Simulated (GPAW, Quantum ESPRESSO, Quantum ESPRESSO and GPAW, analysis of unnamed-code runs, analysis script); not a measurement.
# Do two programs agree on O_N in AlN (P6_3mc)? (Quantum ESPRESSO and GPAW)

Aim: the levels of O_N in AlN (P6_3mc) from two independent programs, on the same model: a cell of 72 host atoms with 1 N taken out and 1 O put in. One script applies the same correction to both.

Main program and level: Quantum ESPRESSO and GPAW; two programs on one cell.

### 1. The structure

The cell holds 72 atoms: 36 Al, 35 N and 1 O. Cell: a = 9.345 Å, b = 9.345 Å, c = 9.978 Å, α = 90.0°, β = 90.0°, γ = 120.0°. It derives from AlN (space group P6_3mc). Nearest the centre at fractional (0.556, 0.444, 0.440): O35 at 0.00 Å, Al58 at 1.89 Å, Al26 at 1.89 Å, Al34 at 1.89 Å, Al33 at 1.90 Å, N60 at 3.08 Å, N64 at 3.08 Å, N28 at 3.08 Å.

As a file:

```xyz
72
Lattice="9.3450 0.0000 0.0000 -4.6725 8.0930 0.0000 0.0000 0.0000 9.9778" Properties=species:S:1:pos:R:3 pbc="T T T"
Al    1.5575    0.8992    2.4901
Al    0.0000    1.7984    4.9845
N     1.5575    0.8992    4.3946
N     0.0000    1.7984    1.9002
Al    1.5575    0.8992    7.4790
Al    0.0000    1.7984    9.9734
N     1.5575    0.8992    9.3835
N     0.0000    1.7984    6.8891
Al    0.0000    3.5969    2.4901
Al   -1.5575    4.4961    4.9845
N     0.0000    3.5969    4.3946
N    -1.5575    4.4961    1.9002
Al    0.0000    3.5969    7.4790
Al   -1.5575    4.4961    9.9734
N     0.0000    3.5969    9.3835
N    -1.5575    4.4961    6.8891
Al   -1.5575    6.2945    2.4901
Al   -3.1150    7.1938    4.9845
N    -1.5575    6.2945    4.3946
N    -3.1150    7.1938    1.9002
Al   -1.5575    6.2945    7.4790
Al   -3.1150    7.1938    9.9734
N    -1.5575    6.2945    9.3835
N    -3.1150    7.1938    6.8891
Al    4.6725    0.8992    2.4901
Al    3.1150    1.7984    4.9845
N     4.6725    0.8992    4.3946
N     3.1150    1.7984    1.9002
Al    4.6725    0.8992    7.4790
Al    3.1150    1.7984    9.9734
N     4.6725    0.8992    9.3835
N     3.1150    1.7984    6.8891
Al    3.1150    3.5969    2.4901
Al    1.5575    4.4961    4.9845
O     3.1150    3.5969    4.3946
N     1.5575    4.4961    1.9002
Al    3.1150    3.5969    7.4790
Al    1.5575    4.4961    9.9734
N     3.1150    3.5969    9.3835
N     1.5575    4.4961    6.8891
Al    1.5575    6.2945    2.4901
Al    0.0000    7.1938    4.9845
N     1.5575    6.2945    4.3946
N     0.0000    7.1938    1.9002
Al    1.5575    6.2945    7.4790
Al    0.0000    7.1938    9.9734
N     1.5575    6.2945    9.3835
N     0.0000    7.1938    6.8891
Al    7.7875    0.8992    2.4901
Al    6.2300    1.7984    4.9845
N     7.7875    0.8992    4.3946
N     6.2300    1.7984    1.9002
Al    7.7875    0.8992    7.4790
Al    6.2300    1.7984    9.9734
N     7.7875    0.8992    9.3835
N     6.2300    1.7984    6.8891
Al    6.2300    3.5969    2.4901
Al    4.6725    4.4961    4.9845
N     6.2300    3.5969    4.3946
N     4.6725    4.4961    1.9002
Al    6.2300    3.5969    7.4790
Al    4.6725    4.4961    9.9734
N     6.2300    3.5969    9.3835
N     4.6725    4.4961    6.8891
Al    4.6725    6.2945    2.4901
Al    3.1150    7.1938    4.9845
N     4.6725    6.2945    4.3946
N     3.1150    7.1938    1.9002
Al    4.6725    6.2945    7.4790
Al    3.1150    7.1938    9.9734
N     4.6725    6.2945    9.3835
N     3.1150    7.1938    6.8891
```

Known beforehand: the electronic dielectric constant, (4.51, 4.51, 4.73) along x, y and z, and the static one, (8.19, 8.19, 9.69) along x, y and z, from a response run on this crystal (DFPT, PBEsol, ph.x of Quantum ESPRESSO) at that run's own cell.

The cell's shortest repeat is 9.3 Å.

### 2. Quantum ESPRESSO: the charge states

Each charge needs its own total energy at its own relaxed structure. The first state starts from small random displacements of the atoms near the defect, and the others from the structure of a charge already relaxed. A uniform background keeps charged cells neutral.

Method: Quantum ESPRESSO plane-wave DFT, PBEsol, GBRV 1.5 PBEsol potentials. One state in full; the table below says how the others differ.

Input file pw.in:

```
&CONTROL
  calculation = 'relax'
  prefix = 'pwscf'
  outdir = './tmp'
  pseudo_dir = './pseudo'
  tprnfor = .true.
  disk_io = 'low'
  nstep = 70
  forc_conv_thr = 0.00097
  etot_conv_thr = 0.0001
/
&SYSTEM
  ibrav = 0
  nat = 72
  ntyp = 3
  ecutwfc = 40
  ecutrho = 324
  nbnd = 148
  occupations = 'fixed'
  tot_charge = 1
  nosym = .true.
/
&ELECTRONS
  conv_thr = 7d-08
  electron_maxstep = 100
  mixing_beta = 0.5
/
&IONS
  ion_dynamics = 'bfgs'
/
ATOMIC_SPECIES
Al    26.9815 al_pbesol_v1.uspp.F.UPF
N     14.0070 n_pbesol_v1.2.uspp.F.UPF
O     15.9990 o_pbesol_v1.2.uspp.F.UPF
CELL_PARAMETERS angstrom
   9.3449669907   -0.0000000009    0.0000000000
  -4.6724836458    8.0929788935    0.0000000000
   0.0000000000    0.0000000000    9.9778323650
ATOMIC_POSITIONS crystal
Al     0.2222222234    0.1111111100    0.2495607639
Al     0.1111111100    0.2222222234    0.4995607639
[... 23 atom lines left out ...]
Al     0.4405621396    0.2243276450    0.5004729488
[... 1 atom line left out ...]
N      0.4455516509    0.2193753848    0.1942024797
[... 4 atom lines left out ...]
Al     0.5589537500    0.4501657792    0.2477378428
Al     0.4457367515    0.5577362677    0.4948760120
O      0.5496259795    0.4405092125    0.4393648698
N      0.4470855144    0.5524155091    0.1921912342
Al     0.5522041516    0.4468460976    0.7477889838
[... 2 atom lines left out ...]
N      0.4446931043    0.5537349009    0.6857753080
[... 17 atom lines left out ...]
Al     0.7798323285    0.5613128097    0.4979146862
N      0.8832170119    0.4413876156    0.4424151887
N      0.7756584383    0.5595216616    0.1904594738
[... 3 atom lines left out ...]
N      0.7825697780    0.5597786163    0.6877791437
[... 7 atom lines left out ...]
N      0.7777777767    0.8888888900    0.6904392361
K_POINTS crystal
1
0.25 0.25 0.25 1.0
```

Input file pp_potential.in:

```
&INPUTPP
  prefix = 'pwscf'
  outdir = './tmp'
  filplot = 'potential.dat'
  plot_num = 11
/
&PLOT
  nfile = 1
  filepp(1) = 'potential.dat'
  iflag = 3
  output_format = 6
  fileout = 'potential.cube'
/
```

The run is started by

```console
> OMP_NUM_THREADS=1 mpirun -n 4 pw.x -in pw.in > pw.out
> OMP_NUM_THREADS=1 mpirun -n 4 pp.x -in pp_potential.in > pp_potential.out
```

The log of the run:

```text
[shortened: banners, details of potentials and solvers, and blank lines are left out]
     bravais-lattice index     =            0
     lattice parameter (alat)  =      17.6594  a.u.
     unit-cell volume          =    5092.3587 (a.u.)^3
     number of atoms/cell      =           72
     number of atomic types    =            3
     number of electrons       =       288.00
     number of Kohn-Sham states=          148
     kinetic-energy cutoff     =      40.0000  Ry
     charge density cutoff     =     324.0000  Ry
     scf convergence threshold =      7.0E-08
     mixing beta               =       0.5000
     number of iterations used =            8  plain     mixing
     energy convergence thresh.=      1.0E-04
     force convergence thresh. =      9.7E-04
     Exchange-correlation= SLA  PW   PSX  PSC
                           (   1   4  10   8   0   0   0)
     nstep                     =           70
     crystal axes: (cart. coord. in units of alat)
               a(1) = (   1.000000  -0.000000   0.000000 )
[...]
total energy              =    -983.86870947 Ry
     estimated scf accuracy    <          6.4E-09 Ry
     iteration #  6     ecut=    40.00 Ry     beta= 0.50
[...]
k = 0.2500 0.4330 0.2341 ( 21770 PWs)   bands (ev):
   -12.0221  -7.8148  -7.5156  -7.4976  -7.3494  -7.0859  -7.0785  -6.7014
[...]
highest occupied, lowest unoccupied level (ev):     6.7589   11.7891
!    total energy              =    -983.86870947 Ry
     estimated scf accuracy    <          3.7E-10 Ry
[...]
convergence has been achieved in   6 iterations
     Forces acting on atoms (cartesian axes, Ry/au):
     atom    1 type  1   force =    -0.00013124   -0.00006257    0.00014885
[...]
Total force =     0.003904     Total SCF correction =     0.000035
[...]
bfgs converged in   9 scf cycles and   8 bfgs steps
[...]
End of BFGS Geometry Optimization
     Final energy             =    -983.8687094664 Ry
[...]
ATOMIC_POSITIONS (crystal)
Al               0.2211469923        0.1108605347        0.2487515145
[...]
JOB DONE.
```

Elapsed: 6.9 min, on 4 MPI ranks of Arm Neoverse V1, shared host; peak memory 1.8 GiB; 28 min of CPU time.

The runs, on 4 MPI ranks of Arm Neoverse V1, shared host:

| charge | moment held (μB) | k-points | occupations | outcome | force calls | largest force component (eV/Å) | time |
| --- | --- | --- | --- | --- | --- | --- | --- |
| +1 | no spin | one point at (¼, ¼, ¼) | fixed | converged | 9 | 0.022 | 6.9 min |
| 0 | 1 | one point at (¼, ¼, ¼) | fixed | converged | 19 | 0.021 | 31 min |

### 3. GPAW: the charge states

Each charge needs its own total energy at its own relaxed structure. GPAW starts from the structures that Quantum ESPRESSO relaxed in the same cell. A uniform background keeps charged cells neutral.

Method: GPAW plane-wave PAW DFT, PBEsol. One state in full; the table below says how the others differ.

Input file run.py:

```python
import numpy as np
from ase.io import read, write
from ase.parallel import parprint, world
from gpaw import GPAW, PW
from gpaw import setup_paths
from ase.optimize import BFGS

setup_paths.insert(0, '.')
atoms = read('POSCAR')
calc = GPAW(mode=PW(550),
            xc='PBEsol',
            kpts=[[0.25, 0.25, 0.25]],
            charge=1,
            occupations={'name': 'fermi-dirac', 'width': 0.001},
            nbands=152,
            convergence={'density': 1e-05, 'forces': 0.001},
            maxiter=150,
            symmetry='off',
            txt='gpaw.txt')
atoms.calc = calc
opt = BFGS(atoms, trajectory='relax.traj', logfile='-')
done = opt.run(fmax=0.025, steps=80)
parprint('Converged:', done)
energy = atoms.get_potential_energy()
forces = atoms.get_forces()
parprint(f'Energy: {energy:.6f} eV, largest force {np.linalg.norm(forces, axis=1).max():.4f} eV/A')
calc.write('gs.gpw')
write('final.xyz', atoms)
for s in range(calc.get_number_of_spins()):
    parprint('Levels (eV), spin', s, calc.get_eigenvalues(kpt=0, spin=s)[-16:].round(3))
field = calc.get_electrostatic_potential()
if world.rank == 0:
    np.save('potential.npy', field)
field = calc.get_pseudo_density()
if world.rank == 0:
    np.save('density.npy', field)
```

Input file POSCAR:

```
Al N  Al N  Al N  Al N  Al N  Al N  Al N  Al N  Al O  N  Al N  Al N  Al N  Al N  Al N  Al N  Al N  Al N  Al N 
 1.0000000000000000
     9.3449669903622752   -0.0000000007526565    0.0000000000000000
    -4.6724836453524281    8.0929788937138198    0.0000000000000000
    -0.0000000000000000   -0.0000000000000000    9.9778323648025804
 Al  N   Al  N   Al  N   Al  N   Al  N   Al  N   Al  N   Al  N   Al  O   N   Al  N   Al  N   Al  N   Al  N   Al  N   Al  N   Al  N   Al  N   Al  N  
   2   2   2   2   2   2   2   2   2   2   2   2   2   2   2   2   2   1   1   2   2   2   2   2   2   2   2   2   2   2   2   2   2   2   2   2   2
Direct
  0.2211469923232886  0.1108605347450345  0.2487515145338626
  0.1097344311302703  0.2217991328821798  0.5003808894459163
[... 23 atom lines left out ...]
  0.4405698967066236  0.2149714674954249  0.5011536891181853
[... 1 atom line left out ...]
  0.4448794009818565  0.2224422223934139  0.1923187329056175
[... 3 atom lines left out ...]
  0.4456211624072853  0.2239133811464985  0.6890828112787495
  0.5555961487774527  0.4445140126307894  0.2414187413430682
  0.4403644565090339  0.5592599884390356  0.5010158958020156
  0.5552205523813685  0.4447753667291912  0.4391032891981342
  0.4446529157079345  0.5552538374367636  0.1923652064979279
[... 3 atom lines left out ...]
  0.4454661898311503  0.5545226606988213  0.6888749812275805
[... 17 atom lines left out ...]
  0.7849044219704949  0.5595966608162082  0.5011386553595527
  0.8866865024503791  0.4439588419907036  0.4398906969124129
  0.7776686358449216  0.5554655090882351  0.1922270744117401
[... 3 atom lines left out ...]
  0.7762383940147888  0.5547328574008568  0.6889967784036896
[... 7 atom lines left out ...]
  0.7780872252904617  0.8889687801816947  0.6904010420360768
```

The run is started by

```console
> gpaw-setup -f PBEsol Al N O
> OMP_NUM_THREADS=1 mpirun -n 4 gpaw python run.py > stdout
```

The log of the run:

```text
[shortened: banners, details of potentials and solvers, and blank lines are left out]
Input parameters:
  mode=PW(ecut=550.0),
  charge=1,
  convergence={'density': 1e-05, 'forces': 0.001},
  kpts=KPoints(kpts=array([[0.25, 0.25, 0.25]])),
  maxiter=150,
  nbands=152,
  occupations=Occupations(name='fermi-dirac', width=0.001),
  symmetry=Symmetry(point_group=False, time_reversal=False),
  xc=XC(name='PBEsol')
Atoms  # Å, Bohr magnetons
|    | symbol |         x |        y |        z |    initial magnetic moments |
|  0 |     Al |  1.548617 | 0.897192 | 2.482001 | ( 0.0000,  0.0000,  0.0000) |
[...]
Unit cell  # Å
| periodic |         x |         y |        z |  lengths |     angles |
|      yes |  9.344967 | -0.000000 | 0.000000 | 9.344967 |  90.000000 |
|      yes | -4.672484 |  8.092979 | 0.000000 | 9.344967 |  90.000000 |
|      yes | -0.000000 | -0.000000 | 9.977832 | 9.977832 | 120.000001 |
Number of symmetries: 1
[...]
Fermi level: 6.707
[...]
| band index |      eig [eV] | occ [0-2] |
|          0 |       -12.991 |     2.000 |
[...]
Gap: 5.026 eV
[...]
Forces  # eV/Ang
|        x |        y |        z |
| -0.00162 |  0.00023 |  0.00169 |  # Al   0
[...]
SCF iterations
|iter     | |      energy | eigst |  dens |force |
[...]
Converged in 8 steps
[...]
Energy contributions relative to reference atoms: (reference = -290937.518244)
Energy contributions:
  Kinetic:         517.569696
  Coulomb:        -451.130811
  Zero:             -1.692561
  External:          0.000000
  Xc:             -623.664162
  Entropy:          -0.000000
[...]
Free energy:    -558.917838
  Extrapolated:   -558.917838
[...]
Fermi level: 6.707
[...]
| band index |      eig [eV] | occ [0-2] |
|          0 |       -13.011 |     2.000 |
[...]
Gap: 5.021 eV
[...]
Forces  # eV/Ang
|        x |        y |        z |
| -0.00465 | -0.00682 |  0.00320 |  # Al   0
[key lines of the parts left out:]
dipole moment: (2.199823, 4.173936, 120.838236)  # |e|*Ang
```

The runs, on 4 MPI ranks of Arm Neoverse V1, shared host:

| charge | moment held (μB) | k-points | occupations | outcome | force calls | largest force component (eV/Å) |
| --- | --- | --- | --- | --- | --- | --- |
| +1 | no spin | one point at (¼, ¼, ¼) | 0.001 eV wide | converged | 3 | 0.017 |
| 0 | 1 | one point at (¼, ¼, ¼) | 0.001 eV wide | converged | 3 | 0.021 |

### 4. Corrections

A charged cell interacts with its periodic copies and the background. The energy of a point charge, screened by the host's static dielectric constant, removes the leading part. The potential at far atoms (Gaussian weight of 0.7 Å), less the host's and less the model's, gives a shift, which enters times the charge. Each program has its own host run, band edges and elemental references.

Quantum ESPRESSO, by state, in eV:

| charge | moment (μB) | energy over the host, electrons at the valence top | point-charge term | shift at far sites | its spread | correction |
| --- | --- | --- | --- | --- | --- | --- |
| +1 | 0 | -167.344 | 0.261 | -0.018 | 0.023 | 0.243 |
| 0 | 1 | -162.757 | 0.000 | 0.010 | 0.037 | 0.000 |

GPAW, by state, in eV:

| charge | moment (μB) | energy over the host, electrons at the valence top | point-charge term | shift at far sites | its spread | correction |
| --- | --- | --- | --- | --- | --- | --- |
| +1 | 0 | -1.124 | 0.261 | -0.022 | 0.023 | 0.239 |
| 0 | 1 | 3.442 | 0.000 | 0.004 | 0.039 | 0.000 |

### 5. Side by side

Gap and levels in eV, each from its own valence top; in brackets without the correction:

| program | gap | (+1/0) |
| --- | --- | --- |
| Quantum ESPRESSO | 4.075 | 4.343 (4.586) |
| GPAW | 4.046 | 4.327 (4.566) |

Formation energies in eV, Fermi level at the valence top, the exchanged atoms taken from or given to their elements:

| charge | Quantum ESPRESSO | GPAW | difference |
| --- | --- | --- | --- |
| +1 | -3.953 | -4.009 | -0.056 |
| 0 | 0.390 | 0.317 | -0.073 |

### 6. Results

```
difference in the gap                    : 0.029 eV
largest difference in a level            : 0.016 eV
largest difference in a formation energy : 0.073 eV
```

What this shows: The corrected levels differ by at most 0.016 eV, the gaps by 0.029 eV and the formation energies by 0.073 eV. Quantum ESPRESSO gives no stable level inside the gap between charges 0 and +1 (the lowest state changes at (+1/0) 4.34 eV), in a gap of 4.08 eV. GPAW gives no stable level inside the gap between charges 0 and +1 (the lowest state changes at (+1/0) 4.33 eV), in a gap of 4.05 eV. From the first structures the second relaxations gained under 0.001 eV. The remarks that follow take the numbers of Quantum ESPRESSO. Of the steps between neighbouring charges, (+1/0) (4.34 eV) lies outside the gap. Where such a step puts a carrier into a host band, it costs more at these k-points than at the band edge (no band-filling term is applied), and its value means little; where the carrier stays bound, the too small gap or a large relaxation puts the step outside. At this k-point the host supercell misses the unit cell's energy on a dense mesh by 0.016 eV an atom, so the levels may move on a mesh. Under Al-rich conditions the lowest formation energy of the charges run is negative for Fermi levels from 0.00 to 4.08 eV. Under N-rich conditions the lowest formation energy of the charges run is negative for Fermi levels from 0.00 to 3.95 eV. The foreign element is taken from its own standard phase; compounds that it forms with the host's elements would lower its chemical potential, for oxides and fluorides by several eV, and raise these energies as much, so the negative values may come from the reference alone. The elemental reference is the N2 molecule and O2 molecule, taken at 0 K, with no correction of the binding and no zero-point energy. Core time for the states listed: 2.5 h with Quantum ESPRESSO, the first from displaced ideal sites and the others chained to it, on shared hosts. Agreement tests the programs, not the model: both share the functional, the cell, the sampling and the correction. What this leaves open: one k-point off the zone centre stands for the whole zone; PBEsol makes the gap too small and tends to spread out bound carriers.

[Logs are printed without paths, hosts, clocks, repeated set-up lines and the standing remarks that a program may print on its own settings, such as how far it seeks lower states.]

[Hosts, paths, dates, database ids (printed as entryN), source tags and the programs' standing remarks are cut or masked in the printed files.]

[Where a table of states has a column of steps, it counts the stored structures, which are thinned; the runs took as many ionic steps or more.]

[For some hosts the program warned that the k-mesh of the response run may be too coarse for force constants and the static dielectric constant; such warnings are not shown here.]

[This study's Quantum ESPRESSO runs used version 7.5.]
